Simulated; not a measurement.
**Ag2S (Cm): relaxation for a chemical potential**

Symmetry: Cmcm, No. 63, orthorhombic system. Conventional cell: a = 4.652 Å, b = 6.936 Å, c = 7.214 Å, α = 90.00°, β = 90.00°, γ = 90.00°. Ag has 2 S at 2.39 Å nearest. Nearest to Ag lie 3 S at 2.47 to 2.63 Å. Nearest to S lie 5 Ag at 2.39 to 2.63 Å. Farther neighbours and most contacts between anions are not listed. That group holds within 0.01 Å; judged at 0.001 Å it is Cm (No. 8).

```xyz
6
Lattice="3.4678 -2.3260 0.0039 3.4678 2.3260 0.0039 -0.0057 0.0000 7.2140" Properties=species:S:1:pos:R:3 pbc="T T T"
Ag    6.9239    0.0000    3.6196
Ag    4.1938    0.0000    1.8107
Ag    2.7152    0.0000    5.4164
Ag    6.9238    0.0000    0.0124
S     5.3488    0.0000    5.4204
S     1.5601    0.0000    1.8083
```

```yaml
method: plane-wave PAW DFT, PBEsol; relaxation of a reference phase for chemical potentials; PAW set soft_1
program: unnamed code
settings: cutoff 420 eV, 7×7×4 k-mesh, smearing width 0.01 eV, PAW set soft 1
cost: 1 run, 91 s in all on 4 threads of Arm Neoverse N1, shared host (the runs of this entry)
formation_energy_from_ag_fcc_and_s_pnnm: -0.034 eV/atom
volume_per_atom_start_and_end: 20.55 and 19.40 Å³
cell_vectors_at_the_end_lengths: 4.176, 4.176, 7.214 Å
```

The cell shrank by 5.6 % in volume. First to last step the energy falls by 0.056 eV, across changes of basis; the largest move, 0.05 Å, is that of S5 and 1 other atom alike.

[Logs are printed without paths, hosts, clocks, repeated set-up lines and the standing remarks that a program may print on its own settings, such as how far it seeks lower states.]

[Hosts, paths, dates, database ids (printed as entryN), source tags and the programs' standing remarks are cut or masked in the printed files.]
